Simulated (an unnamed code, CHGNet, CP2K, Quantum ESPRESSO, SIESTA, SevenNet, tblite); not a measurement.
**P2_1/m (COD entry) CsBC2F8, displaced supercell (96 atoms) in tblite**

Aim: run P2_1/m (COD entry) CsBC2F8, displaced supercell (96 atoms) in tblite and see how near its forces come to a plane-wave reference.

Program: tblite 0.8.0. Level of theory: the method is named at each step. Results are calculated unless marked as measured.

### Step 1. Starting point

The cell holds 96 atoms: 8 Cs, 8 B, 16 C and 64 F. Its edges and angles: a = 11.916 Å, b = 15.256 Å, c = 8.300 Å, α = 90.0°, β = 100.5°, γ = 90.0°. It derives from CsBC2F8 (P2_1/m (measured, COD)), repeated 2×2×1. P2_1/m (COD entry) CsBC2F8 (cell 5.958, 7.628, 8.3, 90, 100.5, 90), 2 x 2 x 1 conventional cells; every coordinate displaced by a Gaussian of 0.05 Å. Then every atom was moved at random, 0.05 Å r.m.s. a Cartesian component.

The yardstick, on the same geometry:

- method: Kohn-Sham DFT, PBE, PAW, plane waves (unnamed code); cutoff 420 eV, Γ point, fermi-dirac smearing of 0.05 eV; PAW set soft_2
- r.m.s. force component: 2.544 eV/Å
- longest force: 17.36 eV/Å
- pressure: 5.854 GPa
- gap (highest filled to lowest empty level): 4.789 eV
- SCF cycles: 9
- time: 22 s on 4 threads of Arm Neoverse V2, shared host
- CPU time: 84 s

### Step 2. GFN1-xTB

Method: GFN1-xTB tight binding, diagonalisation.

File run.py:

```python
import numpy as np
from ase.io import read
from tblite.ase import TBLite

atoms = read("structure.xyz")
atoms.calc = TBLite(method="GFN1-xTB", electronic_temperature=580, accuracy=1.0, max_iterations=250, mixer_damping=0.1, verbosity=1)
energy = atoms.get_potential_energy()
forces = atoms.get_forces()
print(f"energy {energy:.6f} eV")
print("forces (eV/A)")
for i, (a, f) in enumerate(zip(atoms, forces)):
    print(f"{i:4d} {a.symbol:2s} {f[0]:10.5f} {f[1]:10.5f} {f[2]:10.5f}")
stress = -atoms.get_stress(voigt=False) * 160.21766
print("stress (GPa, compression positive)")
for row in stress:
    print(" ".join(f"{x:10.4f}" for x in row))
print("charges (e)")
print(np.array2string(atoms.get_charges(), precision=4, suppress_small=True, max_line_width=110, threshold=100000))
```

File structure.xyz:

```xyz
96
Lattice="11.91600 0.00000 0.00000 0.00000 15.25600 0.00000 -1.51250 0.00000 8.16072" Properties=species:S:1:pos:R:3 pbc="T T T"
Cs 11.53839 1.84948 1.63492
Cs 4.70598 5.73824 6.32129
B 2.88138 1.97703 6.51944
B 1.57111 5.70422 1.61191
C 3.36193 1.83606 4.79720
C 1.26695 5.68927 3.41567
C 1.35344 1.91387 6.79502
C 3.22951 5.80842 1.34995
F 0.60569 3.06386 6.36756
F 3.74863 6.88412 1.94951
F 3.76912 4.75728 1.87558
F 0.63108 0.80811 6.17465
F 2.58453 1.91219 0.00155
F 1.80032 5.77150 8.15917
F 2.23780 1.94026 3.97411
F 2.34354 5.69751 4.19820
F 3.87514 3.00848 4.44041
F 0.38359 6.74300 3.68905
F 0.49847 4.67657 3.77711
F 3.98734 0.87966 4.54609
F 3.38880 3.12977 7.10431
F 1.05483 6.80555 0.96166
F 0.91189 4.58733 1.07134
F 3.51213 0.83038 7.13582
Cs -0.19018 9.44590 1.85934
Cs 4.68678 13.37631 6.32138
B 2.80570 9.56429 6.46101
B 1.71111 13.27104 1.72705
C 3.09935 9.52173 4.86379
C 1.23834 13.31635 3.39323
C 1.32052 9.57741 6.86268
C 3.25104 13.34244 1.27430
F 0.63585 10.56188 6.24344
F 4.01656 14.47154 1.84440
F 3.82787 12.14164 1.81837
F 0.55405 8.50171 6.22377
F 1.01003 9.62120 8.06410
F 1.75108 13.32779 8.11045
F 2.17213 9.68603 4.06543
F 2.23851 13.34488 4.09562
F 3.97391 10.59331 4.46685
F 0.47167 14.38244 3.70758
F 0.49832 12.29634 3.70333
F 4.12657 8.55221 4.43976
F 3.35387 10.64259 7.00671
F 1.04132 14.45430 1.05453
F 0.99897 12.21121 0.99626
F 3.53130 8.37982 7.14879
Cs 5.75775 1.79090 1.73301
Cs 10.47665 5.76631 6.20500
B 8.83757 2.00189 6.48165
B 7.48344 5.81604 1.68731
C 9.21484 2.02706 4.95462
C 7.26251 5.69979 3.28053
C 7.24843 1.93004 6.76785
C 9.18271 5.78736 1.30066
[... 36 atom lines left out ...]
F 9.32924 10.70102 7.02483
F 7.06968 14.55072 1.17767
F 7.06400 12.32075 1.13695
F 9.25593 8.35434 7.13622
```

Run with:

```
$ OMP_NUM_THREADS=1 python run.py > output.txt
```

What it wrote:

```text
------------------------------------------------------------
  cycle        total energy    energy error   density error
------------------------------------------------------------
      1     -374.8294352770  -3.7550578E+02   6.3296420E-01
      2     -376.2434504442  -1.4140152E+00   5.4887269E-01
      3     -371.6762699181   4.5671805E+00   2.9692475E-01
      4     -377.9116546453  -6.2353847E+00   2.5535973E-01
      5     -12.15187540695   3.6575978E+02   5.7168257E-01
      6     -360.3291557069  -3.4817728E+02   2.9317024E-01
      7     -360.7071749074  -3.7801920E-01   1.5295646E-01
      8     -360.3524936083   3.5468130E-01   1.5238021E-01
      9     -364.0449777546  -3.6924841E+00   1.1429078E-01
     10     -368.1137831943  -4.0688054E+00   9.4203061E-02
     11     -370.3437717310  -2.2299885E+00   8.3193211E-02
     12     -374.5136043388  -4.1698326E+00   5.9118515E-02
     13     -375.3417909369  -8.2818660E-01   5.3037612E-02
     14     -375.9847847433  -6.4299381E-01   4.7840341E-02
     15     -376.7794911428  -7.9470640E-01   4.0618018E-02
     16     -377.8673398750  -1.0878487E+00   2.7997431E-02
     17     -378.4794008512  -6.1206098E-01   1.7145920E-02
     18     -378.5145444992  -3.5143648E-02   1.6096007E-02
     19     -378.7822465049  -2.6770201E-01   6.6934117E-03
     20     -378.7182181308   6.4028374E-02   9.6747925E-03
     21     -378.8362311608  -1.1801303E-01   1.0536005E-03
     22     -378.8356188983   6.1226252E-04   1.0909346E-03
     23     -378.8370388845  -1.4199862E-03   1.6715885E-04
     24     -378.8370426077  -3.7232698E-06   7.1647746E-05
     25     -378.8369251119   1.1749582E-04   3.1201524E-04
     26     -378.8369950569  -6.9945018E-05   1.9603276E-04
     27     -378.8370178155  -2.2758555E-05   1.4315377E-04
     28     -378.8370436758  -2.5860290E-05   1.6414161E-05
     29     -378.8370439735  -2.9775191E-07   5.2353418E-06
------------------------------------------------------------
energy -10308.681044 eV
forces (eV/A)
   0 Cs   -0.01335    0.03555   -0.01338
   1 Cs    0.02957    0.01645    0.02310
   2 B     2.15472   -0.94667   -1.65529
   3 B     0.43400   -0.12457    1.54950
   4 C    -7.37955    7.84417    5.17784
   5 C    -1.21971    0.88775   -3.21833
   6 C    -4.42750    0.37616    0.43047
   7 C    -4.59648   -0.09564    0.06055
   8 F     1.28199   -1.91879    0.39603
   9 F     0.84621    0.55847   -0.68181
  10 F     2.06633   -1.81349    0.40110
  11 F     1.35921    2.03371    1.50019
  12 F     0.18131   -0.55514   -1.78588
  13 F     1.56627    0.48598   -0.11734
  14 F    -0.80920   -1.31074   -0.27836
  15 F    -0.15331    0.47066    0.46721
  16 F     2.49124    1.33017   -0.49965
  17 F     1.17372    0.32864    0.46284
  18 F    -0.11675   -1.46883    0.51535
  19 F     5.47176   -7.45113   -2.92138
  20 F     0.05637    0.03018   -0.16042
  21 F    -0.54354    0.79684    0.22211
  22 F     0.58055    0.03388    0.33173
  23 F    -0.43965    0.48129   -0.24275
[...]
88 F    -1.77452    1.11057   -0.72383
  89 F    -2.18888    2.00690   -1.14827
  90 F    -1.54023   -1.62616   -1.54137
  91 F    -0.67776   -2.79310   -1.24241
  92 F     1.69674    1.74826    0.63440
  93 F    -0.54323    0.76288   -0.56829
  94 F    -3.48812   -5.27597   -2.96503
  95 F     0.51617    1.38944   -1.06432
stress (GPa, compression positive)
    0.6219    -0.0393     0.6198
   -0.0393     0.0379     0.2679
    0.6198     0.2679    -2.3787
charges (e)
[ 0.7756  0.7821  0.5028  0.5098  0.5745  0.5404  0.5571  0.5732 -0.2772 -0.2694 -0.2555 -0.2877 -0.2514
 -0.2685 -0.3314 -0.2641 -0.2805 -0.3052 -0.2578 -0.1833 -0.3796 -0.3929 -0.3869 -0.4254  0.7766  0.784
  0.5082  0.4874  0.5591  0.5938  0.5781  0.563  -0.2806 -0.2874 -0.2905 -0.3305 -0.2021 -0.22   -0.2041
 -0.244  -0.307  -0.2794 -0.2627 -0.2942 -0.3688 -0.4355 -0.4061 -0.4466  0.7839  0.7799  0.5269  0.5214
  0.5511  0.5449  0.5637  0.5672 -0.2449 -0.2517 -0.2926 -0.297  -0.2717 -0.272  -0.3    -0.2707 -0.238
 -0.2806 -0.2756 -0.2859 -0.3661 -0.3408 -0.4289 -0.4198  0.7898  0.78    0.5405  0.5228  0.5653  0.5735
  0.5174  0.5677 -0.2566 -0.2748 -0.3336 -0.3251 -0.2698 -0.2206 -0.2394 -0.1923 -0.3067 -0.3064 -0.334
 -0.2416 -0.3443 -0.4138 -0.3713 -0.4191]
```

Banners, paths, timers and routine set-up lines are dropped from the logs unmarked, and long logs keep their key lines alone; longer cuts are marked.

Against the reference:

| Item | Value |
| --- | --- |
| r.m.s. force component | 2.305 eV/Å |
| r.m.s. difference of force components | 492.5 meV/Å |
| longest difference of force vectors | 1544 meV/Å |
| force difference over r.m.s. force | 19.36 % |
| slope of forces against the reference's | 0.8916 |
| correlation of force components | 0.9842 |
| pressure | -0.573 GPa |
| pressure difference | -6.427 GPa |

Length of the force difference by element (eV/Å):

| element | atoms | mean | most |
| --- | --- | --- | --- |
| B | 8 | 0.59 | 1.4 |
| C | 16 | 0.91 | 1.5 |
| Cs | 8 | 0.26 | 0.45 |
| F | 64 | 0.86 | 1.3 |

Local excerpt of 14 atoms (numbers count through the whole input) about Cs1, one of the 8 Cs atoms; x, y, z are measured from there.

| atom | x | y | z | distance (Å) | bonds | Mulliken charge (e) | Fx | Fy | Fz (eV/Å) |
| --- | --- | --- | --- | --- | --- | --- | --- | --- | --- |
| Cs1 | 0.00 | 0.00 | 0.00 | 0.00 | 13 | 0.78 | -0.01 | 0.04 | -0.01 |
| F69 | -0.66 | 1.15 | -2.65 | 2.97 | 3 | -0.37 | 1.09 | 2.70 | 1.36 |
| F72 | -0.64 | -1.04 | -2.76 | 3.01 | 3 | -0.42 | -0.09 | -0.24 | -0.16 |
| F46 | 1.42 | -2.65 | -0.58 | 3.06 | 3 | -0.44 | 1.03 | -0.86 | 1.00 |
| F23 | 1.29 | 2.74 | -0.56 | 3.08 | 3 | -0.39 | 0.58 | 0.03 | 0.33 |
| F82 | -1.81 | -2.73 | 0.20 | 3.28 | 2 | -0.27 | -0.72 | 0.51 | -0.36 |
| F59 | -1.81 | 2.80 | 0.08 | 3.33 | 2 | -0.29 | 0.99 | -1.43 | 1.69 |
| F13 | 2.96 | 0.06 | -1.63 | 3.38 | 3 | -0.25 | 0.18 | -0.56 | -1.79 |
| F65 | -1.60 | 1.19 | 2.77 | 3.41 | 3 | -0.24 | -0.65 | -1.12 | 0.59 |
| F61 | -3.04 | 0.05 | -1.66 | 3.47 | 3 | -0.27 | 0.21 | -0.44 | -0.87 |
| F15 | 2.62 | 0.09 | 2.34 | 3.51 | 2 | -0.33 | -0.81 | -1.31 | -0.28 |
| F68 | -1.76 | -1.08 | 2.85 | 3.52 | 3 | -0.29 | 0.52 | 1.84 | 1.15 |
| B51 | -1.19 | 0.15 | -3.31 | 3.52 | 4 | 0.53 | -0.53 | -2.46 | 0.27 |
| F42 | 0.85 | -2.72 | 2.07 | 3.53 | 3 | -0.28 | -0.32 | 0.88 | 0.20 |

Atoms are counted from 1 here, from 0 in the log.

Forces lie 19 % from the reference's.

### Step 3. Outcome

```json
{"force difference from the reference": "tblite GFN1-xTB, 19 %"}
```

Tight binding differs by 19 % (tblite GFN1-xTB); it is another model, with fitted parameters of its own, and the xTB methods hold dispersion. Its pressure misses by -6.4 GPa. Periodic xTB results under one method name differ between programs and library versions. The published positions, changed by the recipe (random displacements or longer bonds to H), lie far from the minimum at this level of theory. The reference's pressure of 5.9 GPa belongs to a cell and atoms that aren't relaxed at this level. The electronic-structure runs sample only Γ, in a cell whose shortest periodic width is 8 Å. Spin–orbit coupling is left out, which matters for the levels of the heavy elements.

[Also dropped from logs without a mark: logging warnings of Python, and SIESTA's first energy breakdown and zero terms.]

[Logs are printed without paths, hosts, clocks, repeated set-up lines and the standing remarks that a program may print on its own settings, such as how far it seeks lower states.]

[Hosts, paths, dates, database ids (printed as entryN), source tags and the programs' standing remarks are cut or masked in the printed files.]

[This study's Quantum ESPRESSO runs used version 7.5.]
